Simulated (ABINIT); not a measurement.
# A GW chain in ABINIT: TlCl (Pm-3m)

How does a plane-wave GW calculation on TlCl (Pm-3m) run from the first input to the gap?

Main program and level: ABINIT 10.8.3; PBE and many-body steps on it, plane waves.

This is a report of a sequence of runs, with most program output left out.

The database entry behind the starting cell differs from later determinations by our own check (0.1 to 0.3 % short, probably kX units), so it need not match the best structure at ambient conditions.

### 1. The structure

The structure is cubic, space group Pm-3m (No. 221). Conventional cell: a = 3.834 Å, b = 3.834 Å, c = 3.834 Å, α = 90.00°, β = 90.00°, γ = 90.00°. Nearest to Tl lie 8 Cl at 3.32 Å. Cl has 8 Tl at 3.32 Å nearest. Farther neighbours and most contacts between anions are not listed.

The cell and positions come from the Crystallography Open Database and are kept as given unless a step says otherwise. Spin-orbit coupling is left out unless a step names it.

### 2. Ground state

This step: ABINIT 10.8.3; DFT, PBE, plane waves, norm-conserving pseudopotentials.

The ground-state density comes first.

The input, run.abi:

```
acell 3*1.0 Angstrom
rprim 
  3.834000000000 0.000000000000 0.000000000000
  0.000000000000 3.834000000000 0.000000000000
  0.000000000000 0.000000000000 3.834000000000
ntypat 2
znucl 81 17
natom 2
typat 1 2
xred 
  0.000000000000 0.000000000000 0.000000000000
  0.500000000000 0.500000000000 0.500000000000
pp_dirpath "pseudos"
pseudos "Tl.upf, Cl.upf"
ecut 34
ngkpt 6 6 6
nshiftk 1
shiftk 0 0 0
kptopt 1
chksymbreak 0
nband 19
occopt 1
tolvrs 1e-10
nstep 60
prtwf 0
optforces 0
optstress 0
indata_prefix "in"
outdata_prefix "out"
tmpdata_prefix "tmp"
```

Launch:

```sh
> OMP_NUM_THREADS=1 mpirun -n 4 abinit run.abi > log
```

Elapsed: 15 s, on 4 MPI ranks of Arm Neoverse V1, shared host; peak memory 0.3 GiB; 58 s of CPU time.

Numbers from this step:

```yaml
total_energy: -5647.1084 eV
gap: 2.082 eV
k_of_the_valence_top: 0.5, 0, 0
k_of_the_conduction_bottom: 0.5, 0, 0
least_direct_gap: 2.082 eV
```

The gap is direct, at (0.500, 0.000, 0.000).

### 3. Bands along the symmetry lines

Levels along a band path, at the cheap level, show where the edges lie and whether the meshes to come will hold them.

The input, run.abi:

```
acell 3*1.0 Angstrom
rprim 
  3.834000000000 0.000000000000 0.000000000000
  0.000000000000 3.834000000000 0.000000000000
  0.000000000000 0.000000000000 3.834000000000
ntypat 2
znucl 81 17
natom 2
typat 1 2
xred 
  0.000000000000 0.000000000000 0.000000000000
  0.500000000000 0.500000000000 0.500000000000
pp_dirpath "pseudos"
pseudos "Tl.upf, Cl.upf"
ecut 34
iscf -2
irdden 1
kptopt 0
nkpt 50
kpt 
  0.00000000 0.00000000 0.00000000
  0.00000000 0.06250000 0.00000000
  0.00000000 0.12500000 0.00000000
  0.00000000 0.18750000 0.00000000
  0.00000000 0.25000000 0.00000000
  0.00000000 0.31250000 0.00000000
  0.00000000 0.37500000 0.00000000
  0.00000000 0.43750000 0.00000000
  0.00000000 0.50000000 0.00000000
  0.06250000 0.50000000 0.00000000
  0.12500000 0.50000000 0.00000000
  0.18750000 0.50000000 0.00000000
  0.25000000 0.50000000 0.00000000
  0.31250000 0.50000000 0.00000000
  0.37500000 0.50000000 0.00000000
  0.43750000 0.50000000 0.00000000
  0.50000000 0.50000000 0.00000000
  0.43750000 0.43750000 0.00000000
  0.37500000 0.37500000 0.00000000
  0.31250000 0.31250000 0.00000000
  0.25000000 0.25000000 0.00000000
  0.18750000 0.18750000 0.00000000
  0.12500000 0.12500000 0.00000000
  0.06250000 0.06250000 0.00000000
  0.00000000 0.00000000 0.00000000
  0.06250000 0.06250000 0.06250000
  0.12500000 0.12500000 0.12500000
  0.18750000 0.18750000 0.18750000
  0.25000000 0.25000000 0.25000000
  0.31250000 0.31250000 0.31250000
  0.37500000 0.37500000 0.37500000
  0.43750000 0.43750000 0.43750000
  0.50000000 0.50000000 0.50000000
  0.43750000 0.50000000 0.43750000
  0.37500000 0.50000000 0.37500000
  0.31250000 0.50000000 0.31250000
  0.25000000 0.50000000 0.25000000
  0.18750000 0.50000000 0.18750000
  0.12500000 0.50000000 0.12500000
  0.06250000 0.50000000 0.06250000
  0.00000000 0.50000000 0.00000000
  0.50000000 0.50000000 0.50000000
  0.50000000 0.50000000 0.43750000
  0.50000000 0.50000000 0.37500000
  0.50000000 0.50000000 0.31250000
  0.50000000 0.50000000 0.25000000
  0.50000000 0.50000000 0.18750000
  0.50000000 0.50000000 0.12500000
  0.50000000 0.50000000 0.06250000
  0.50000000 0.50000000 0.00000000
istwfk *1
nband 21
nbdbuf 2
tolwfr 1e-08
nstep 40
prtwf 0
prtvol 0
indata_prefix "in"
outdata_prefix "out"
tmpdata_prefix "tmp"
```

Elapsed: 17 s, on 4 MPI ranks; peak memory 0.3 GiB.

This step gave:

* gap: 2.082 eV
* k of the valence top: 0, 0.5, 0
* k of the conduction bottom: 0, 0.5, 0
* least direct gap: 2.082 eV

The gap is 2.082 eV, as in the run before at this level.

Electronic bands along the path, in eV, zero at the top of the highest filled band:

```
    point  band 11  band 12  band 13  band 14  band 15  band 16  band 17  band 18
        Γ    -4.56    -1.53    -1.53    -1.53     7.80     7.80     7.82     7.82
  halfway    -5.02    -1.32    -1.32    -1.02     4.44     7.18     7.18     8.16
        X    -5.44    -1.10    -1.10     0.00     2.08     6.56     6.56     8.73
  halfway    -4.87    -2.21    -1.07    -1.01     3.49     5.45     7.27     9.26
        M    -3.36    -2.99    -2.99    -1.05     4.89     4.89     8.40     8.47
  halfway    -4.88    -2.29    -1.20    -0.48     4.12     5.60     7.27     9.32
        Γ    -4.56    -1.53    -1.53    -1.53     7.80     7.80     7.82     7.82
  halfway    -4.60    -1.97    -1.97    -0.62     4.83     4.83     5.36    10.57
        R    -2.16    -2.02    -2.02    -2.02     2.54     2.54     2.54    12.84
  halfway    -4.30    -2.19    -1.60    -1.27     3.73     4.04     6.31    10.48
        X    -5.44    -1.10    -1.10     0.00     2.08     6.56     6.56     8.73
jump to R    -2.16    -2.02    -2.02    -2.02     2.54     2.54     2.54    12.84
  halfway    -2.89    -2.56    -2.56    -1.58     3.67     3.67     4.82    10.16
        M    -3.36    -2.99    -2.99    -1.05     4.89     4.89     8.40     8.47
```

### 4. Empty states on the mesh, 4×4×4 mesh, 60 bands

The sums over transitions need many empty states on a uniform mesh; this step solves for them.

The input, run.abi:

```
acell 3*1.0 Angstrom
rprim 
  3.834000000000 0.000000000000 0.000000000000
  0.000000000000 3.834000000000 0.000000000000
  0.000000000000 0.000000000000 3.834000000000
ntypat 2
znucl 81 17
natom 2
typat 1 2
xred 
  0.000000000000 0.000000000000 0.000000000000
  0.500000000000 0.500000000000 0.500000000000
pp_dirpath "pseudos"
pseudos "Tl.upf, Cl.upf"
ecut 34
ngkpt 4 4 4
nshiftk 1
shiftk 0 0 0
kptopt 1
chksymbreak 0
iscf -2
irdden 1
istwfk *1
nband 60
nbdbuf 4
tolwfr 1e-09
nstep 60
prtvol 0
indata_prefix "in"
outdata_prefix "out"
tmpdata_prefix "tmp"
```

Run time: 19 s. Hardware: 4 MPI ranks; peak memory 0.28 GiB.

Numbers from this step:

| Quantity | Value |
| --- | --- |
| gap | 2.082 eV |
| k of the valence top | 0.5, 0, 0 |
| k of the conduction bottom | 0.5, 0, 0 |
| least direct gap | 2.082 eV |
| k points computed | 10 |
| lowest point of the top converged band, above the valence top | 40.77 eV |

On this mesh the gap is 2.082 eV.

### 5. Screening, 4×4×4 mesh, 56 bands, screening to 108.8 eV

The RPA dielectric matrix is built and inverted for each q.

This step: RPA screening on PBE, plane waves, norm-conserving pseudopotentials.

Changes to run.abi since step 4:

```diff
@@ -20,10 +20,11 @@
 chksymbreak 0
-iscf -2
-irdden 1
 istwfk *1
-nband 60
-nbdbuf 4
-tolwfr 1e-09
-nstep 60
-prtvol 0
+occopt 1
+irdwfk 1
+optdriver 3
+nband 56
+ecuteps 4
+inclvkb 2
+awtr 1
+symchi 1
 indata_prefix "in"
```

The job ended after 15 s (4 MPI ranks; peak memory 0.65 GiB).

This step gave:

- ε∞ with local fields, on this mesh, along the program's q direction: 5.505
- the same without local fields: 6.428
- plasma frequency: 26.17 eV
- plane waves in the screening matrix: 147

Local fields lower ε∞ by 14 %. On a Γ-centred mesh this coarse the value itself is usually too large, while a short band sum pulls it down.

### 6. Self-energy, 4×4×4 mesh, 56 bands, screening to 108.8 eV

The self-energy is evaluated for the states that the input lists, and the levels follow from it, in one-shot runs by the linearised quasiparticle equation.

This step: G0W0 on PBE, plane waves, norm-conserving pseudopotentials.

Changes to run.abi since step 5:

```diff
@@ -23,8 +23,17 @@
 irdwfk 1
-optdriver 3
+optdriver 4
 nband 56
+gwcalctyp 0
+ecutsigx 34
+symsigma 1
+nkptgw 2
+kptgw 
+  0.5000000000 0.0000000000 0.0000000000
+  0.0000000000 0.0000000000 0.0000000000
+bdgw 
+  12 17
+  12 16
 ecuteps 4
-inclvkb 2
-awtr 1
-symchi 1
+irdscr 1
+ppmodel 1
 indata_prefix "in"
```

Elapsed: 5.9 s, on 4 MPI ranks; peak memory 0.68 GiB.

Numbers from this step:

| Property | Result |
| --- | --- |
| G0W0 gap on the points computed | 3.162 eV |
| starting gap on the mesh | 2.082 eV |
| k of the valence top | 0.5, 0, 0 |
| k of the conduction bottom | 0.5, 0, 0 |
| Z at the valence top | 0.798 |
| Z at the conduction bottom | 0.835 |
| least direct G0W0 gap on the computed points | 3.162 eV |

The gap on the mesh goes from 2.08 eV to 3.16 eV, a correction of +1.08 eV.

Limits: finite bands, cutoff and mesh; no spin-orbit coupling; coarse k mesh. v1 is the top filled band, c1 the lowest empty one. Levels before and after the correction, in eV, zero at the valence-band top of each column:

|  | conduction bottom | valence top |
| --- | --- | --- |
| Kohn-Sham | 2.08 | 0.00 |
| G0W0 | 3.16 | 0.00 |

|  | level | energy (eV) |
| --- | --- | --- |
| Kohn-Sham | (0.5 0 0) v3-v2 | -1.096 |
| Kohn-Sham | (0.5 0 0) v1 | 0.000 |
| Kohn-Sham | (0.5 0 0) c1 | 2.082 |
| Kohn-Sham | (0.5 0 0) c2-c3 | 6.557 |
| G0W0 | (0.5 0 0) v3-v2 | -1.275 |
| G0W0 | (0.5 0 0) v1 | 0.000 |
| G0W0 | (0.5 0 0) c1 | 3.162 |
| G0W0 | (0.5 0 0) c2-c3 | 8.127 |

### 7. Where the time went

Times are wall times on 4 MPI ranks of Arm Neoverse V1, shared host, good to a factor of about two.

```
                          step   time  share  memory (GiB)
                  ground state   15 s   20 %           0.3
bands along the symmetry lines   17 s   24 %           0.3
      empty states on the mesh   19 s   27 %          0.28
                     screening   15 s   21 %          0.65
                   self-energy  5.9 s    8 %          0.68
```

### 8. Outcome

```json
{
 "PBE gap": "2.08 eV, direct",
 "G0W0 gap on the mesh": "3.16 eV",
 "GW settings": "4×4×4 mesh, 56 bands, screening to 108.8 eV, Godby-Needs plasmon pole",
 "known limits": "not at the basis limit; no spin-orbit coupling; coarse k mesh"
}
```

In words: G0W0 moves the gap on the mesh from 2.08 eV to 3.16 eV (+1.08 eV), with Z of 0.80 and 0.83 at the edges. Local fields lower the RPA ε∞ on this mesh from 6.43 to 5.51; a Γ-centred mesh this coarse tends to raise both, most where the direct gap is narrow, while a short band sum lowers them. Only 2 of the mesh's irreducible points were corrected, so a valley elsewhere could overtake. Bands and cutoff are finite, so the gap is not at the basis limit. The miss can reach some tenths of an eV and take either sign; the mesh is an error of its own. In the G0W0 run levels were corrected at 2 k points alone, so a gap called «on the mesh» is the least over those, and an edge elsewhere would be missed. The 4×4×4 mesh is coarse for this cell, which bears on the long-range parts of exchange and screening. Where an edge is built on 6p states of lead, bismuth or thallium, scalar-relativistic gaps usually stand too wide, by a few tenths to over one eV. The many-body steps are scalar-relativistic: spin-orbit coupling is not in them.

[Paths, hosts, dates, memory and timing lines, banners, echoed tables and standing remarks are left out of the program output.]

[Logs are printed without paths, hosts, clocks, repeated set-up lines and the standing remarks that a program may print on its own settings, such as how far it seeks lower states.]

[Runs of the session that timed out or met a known fault of the program may be left out.]

[Hosts, paths, dates, database ids (printed as entryN), source tags and the programs' standing remarks are cut or masked in the printed files.]

[G0W0 gaps are taken among the corrected bands and points alone; a level outside them can change the order at an edge.]

[Where the unnamed code stands beside ABINIT at settings called matched, ABINIT's density can come from a denser mesh and the files from another edition; pairs whose starting gaps differed by over 0.03 eV were left out, so agreement reads better than it is.]
